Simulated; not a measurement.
# The false plateau in GW convergence: GaSb (F-43m), part 2 of 2

Aim: vary empty bands and screening cutoff apart and together in G0W0 on GaSb (F-43m).

G0W0 on r2SCAN, plane waves, PAW; PAW set soft_1. Known limits of the many-body steps: not at the basis limit; screening runs away on this mesh; no spin-orbit coupling; coarse k mesh.

So far. Step 7 (238 empty bands, screening to 150 eV): The G0W0 gap on the mesh is 0.869 eV.

The database entry behind the starting cell differs from later determinations by our own check (about 0.4 % long), so it need not match the best structure at ambient conditions.

### 8. 424 empty bands, screening to 220 eV

input.yaml reads:

```yaml
crystal:
  lattice:
    - [0.0, 3.059, 3.059]
    - [3.059, 0.0, 3.059]
    - [3.059, 3.059, 0.0]
  atoms:
    - { symbol: Ga, position: [0.0, 0.0, 0.0] }
    - { symbol: Sb, position: [0.25, 0.25, 0.25] }
kpoints:
  mp_grid: { grid: [4, 4, 4] }
hamiltonian:
  xc: r2scan
  pseudopotentials: { kind: paw, paw: { folder: soft_1 } }
scf:
  occupations: { method: fixed }
gw:
  n_empty_bands: 424
  ecut_chi: 220
  qp_bands: [v2, c2]
  qp_kpoints: band_edges
  screening: { model: contour_deformation }
```

Started as:

```console
> dft run input.yaml --threads 3 --pin off --max-ram 92160MiB --backend cuda --events-out ev --progress --plain --runs-dir out --devices 1 --max-vram 13GiB
```

Numbers of over 12 decimals in the logs are rounded to 6 here.

Log:

```text
GPUs: using 1 of 1 available (devices: 1).
[...]
GPU FFT provider: cuFFT
GPU libraries: cuBLAS 13.8.2, cuFFT 12.4.0, cuSOLVER 12.3.4
Crystal: 2 atoms, lattice volume = 57.249 Å³
Basis set: ecut = 500 eV, 1459 PW (Γ), exchange–correlation on 128×128×128 points (64 copies of the dense FFT grid, shifted against one another)
Bands: 18, of which v1, the nominal top of the filled ones, is band 14 counted from 1 (13 counted from 0)
[...]
1    16     11.5589    -7.6051    -4.4149   -11.9069  0.7558    11.4461    11.4458  root
[...]
6    13      4.9676   -14.5840     1.7277   -12.4640  0.7321     4.5668     4.5753  root
     6    14      4.9676   -14.5840     1.7277   -12.4640  0.7321     4.5668     4.5753  root
     6    15      8.7857    -7.5301    -3.7555   -11.1084  0.7745     8.6094     8.6085  root
     6    16      9.1383    -6.3467    -3.8516    -9.9287  0.7788     8.8707     8.8688  root
[key lines of the parts left out:]
SCF converged after 7 iterations
Free energy (F): -10289.758762 eV
Fermi energy:    7.663936 eV
```

The job ended after 19 s (1 × NVIDIA H100 80GB HBM3 (shared by 6 runs) with 3 threads of AMD EPYC 7R13 (Zen 3), shared host; peak memory 1.5 GiB; 21 s of CPU time).

The G0W0 gap on the mesh is 0.752 eV.

### 9. 129 empty bands, screening to 300 eV

input.yaml: that of step 8 with these lines changed.

```diff
@@ -16,4 +16,4 @@
 gw:
-  n_empty_bands: 424
-  ecut_chi: 220
+  n_empty_bands: 129
+  ecut_chi: 300
   qp_bands: [v2, c2]
```

Log:

```text
GPUs: using 1 of 1 available (devices: 1).
[...]
GPU FFT provider: cuFFT
GPU libraries: cuBLAS 13.8.2, cuFFT 12.4.0, cuSOLVER 12.3.4
Crystal: 2 atoms, lattice volume = 57.249 Å³
Basis set: ecut = 500 eV, 1459 PW (Γ), exchange–correlation on 128×128×128 points (64 copies of the dense FFT grid, shifted against one another)
Bands: 18, of which v1, the nominal top of the filled ones, is band 14 counted from 1 (13 counted from 0)
[...]
1    16     11.5589    -7.6051    -4.2660   -11.9069  0.7560    11.5947    11.5946  root
[...]
6    13      4.9676   -14.5840     1.8612   -12.4640  0.7325     4.7058     4.7088  root
     6    14      4.9676   -14.5840     1.8612   -12.4640  0.7325     4.7058     4.7088  root
     6    15      8.7857    -7.5301    -3.6191   -11.1084  0.7744     8.7450     8.7449  root
     6    16      9.1383    -6.3467    -3.7319    -9.9287  0.7788     8.9890     8.9884  root
[key lines of the parts left out:]
SCF converged after 7 iterations
Free energy (F): -10289.758762 eV
Fermi energy:    7.663936 eV
```

Elapsed: 16 s, on 1 × NVIDIA H100 80GB HBM3 (shared by 6 runs) with 3 threads; peak memory 1.8 GiB.

The G0W0 gap on the mesh is 0.920 eV.

### 10. 675 empty bands, screening to 300 eV

input.yaml: that of step 9 with these lines changed.

```diff
@@ -16,3 +16,3 @@
 gw:
-  n_empty_bands: 129
+  n_empty_bands: 675
   ecut_chi: 300
```

Log:

```text
GPUs: using 1 of 1 available (devices: 1).
[...]
GPU FFT provider: cuFFT
GPU libraries: cuBLAS 13.8.2, cuFFT 12.4.0, cuSOLVER 12.3.4
Crystal: 2 atoms, lattice volume = 57.249 Å³
Basis set: ecut = 500 eV, 1459 PW (Γ), exchange–correlation on 128×128×128 points (64 copies of the dense FFT grid, shifted against one another)
Bands: 18, of which v1, the nominal top of the filled ones, is band 14 counted from 1 (13 counted from 0)
[...]
1    16     11.5589    -7.6051    -4.4377   -11.9069  0.7556    11.4235    11.4230  root
[...]
6    13      4.9676   -14.5840     1.7078   -12.4640  0.7321     4.5454     4.5553  root
     6    14      4.9676   -14.5840     1.7078   -12.4640  0.7321     4.5454     4.5553  root
     6    15      8.7857    -7.5301    -3.7922   -11.1084  0.7743     8.5730     8.5718  root
     6    16      9.1383    -6.3467    -3.8704    -9.9287  0.7788     8.8521     8.8499  root
[key lines of the parts left out:]
SCF converged after 7 iterations
Free energy (F): -10289.758762 eV
Fermi energy:    7.663936 eV
```

It took 27 s on 1 × NVIDIA H100 80GB HBM3 (shared by 6 runs) with 3 threads; peak memory 2 GiB; 34 s of CPU time.

The G0W0 gap on the mesh is 0.669 eV.

### 11. The grid

Start r2SCAN, 4×4×4 mesh. Times are wall times on 1 × NVIDIA H100 80GB HBM3 (shared by 6 runs) with 3 threads of AMD EPYC 7R13 (Zen 3), shared host, good to a factor of about two.

| cutoff (eV) | plane waves at q = 0 | bands summed | gap (eV) | Σc valence (eV) | Σc conduction (eV) | time |
| --- | --- | --- | --- | --- | --- | --- |
| 50 | 59 | 59 | 0.972 | 1.39 | -3.37 | 12 s |
| 50 | 59 | 252 | 0.959 | 1.16 | -3.62 | 17 s |
| 100 | 137 | 143 | 0.939 | 1.02 | -3.98 | 15 s |
| 100 | 137 | 689 | 0.819 | 0.91 | -4.21 | 27 s |
| 150 | 259 | 59 | 0.999 | 1.34 | -3.40 | 14 s |
| 150 | 259 | 252 | 0.869 | 0.90 | -4.17 | 20 s |
| 220 | 411 | 438 | 0.752 | 0.84 | -4.35 | 19 s |
| 300 | 645 | 143 | 0.920 | 1.01 | -4.01 | 16 s |
| 300 | 645 | 689 | 0.669 | 0.81 | -4.45 | 27 s |

### 12. Summary of results

```json
{
 "59 bands, 50 eV": "0.972 eV",
 "252 bands, 50 eV": "0.959 eV",
 "143 bands, 100 eV": "0.939 eV",
 "689 bands, 100 eV": "0.819 eV",
 "59 bands, 150 eV": "0.999 eV",
 "252 bands, 150 eV": "0.869 eV",
 "438 bands, 220 eV": "0.752 eV",
 "143 bands, 300 eV": "0.920 eV",
 "689 bands, 300 eV": "0.669 eV",
 "estimated limit along the diagonal": "0.52 eV",
 "mesh and start": "4×4×4, r2SCAN"
}
```

In words: At 50 eV, going from 59 to 252 bands moves the gap by −0.01 eV. At 100 eV, going from 143 to 689 bands moves the gap by −0.12 eV. At 150 eV, going from 59 to 252 bands moves the gap by −0.13 eV. At 300 eV, going from 143 to 689 bands moves the gap by −0.25 eV. At 59 bands, raising the cutoff from 50 to 150 eV moves it by +0.03 eV. At 252 bands, raising the cutoff from 50 to 150 eV moves it by −0.09 eV. At 143 bands, raising the cutoff from 100 to 300 eV moves it by −0.02 eV. At 689 bands, raising the cutoff from 100 to 300 eV moves it by −0.15 eV. Along the diagonal, where both rise together, the two highest rungs point to 0.52 eV. Gaps are over the mesh's points; an edge off the mesh would be missed. A low cutoff hides what high bands add, so a band series at one cutoff can look settled before the gap is. The 4×4×4 mesh is coarse for this cell (its supercell is 17 Å along the shortest edge). The RPA ε∞ on it, from the r2SCAN start, is 154.38; such meshes misread the long-range screening, most where the gap is narrow. On this mesh the RPA ε∞ passes 90, more than nearly any semiconductor shows; a coarse mesh does this where one point with a narrow direct gap carries much weight. The screening is then too strong, and the G0W0 gap should not be taken as the material's. The many-body steps are scalar-relativistic: spin-orbit coupling is not in them.

[Paths, hosts, dates, memory and timing lines, banners, echoed tables and standing remarks are left out of the program output.]

[Logs are printed without paths, hosts, clocks, repeated set-up lines and the standing remarks that a program may print on its own settings, such as how far it seeks lower states.]

[Runs of the session that timed out or met a known fault of the program may be left out.]

[Cells called generated may have been cut or substituted from an entry of the Crystallography Open Database or the Materials Project.]

[Hosts, paths, dates, database ids (printed as entryN), source tags and the programs' standing remarks are cut or masked in the printed files.]
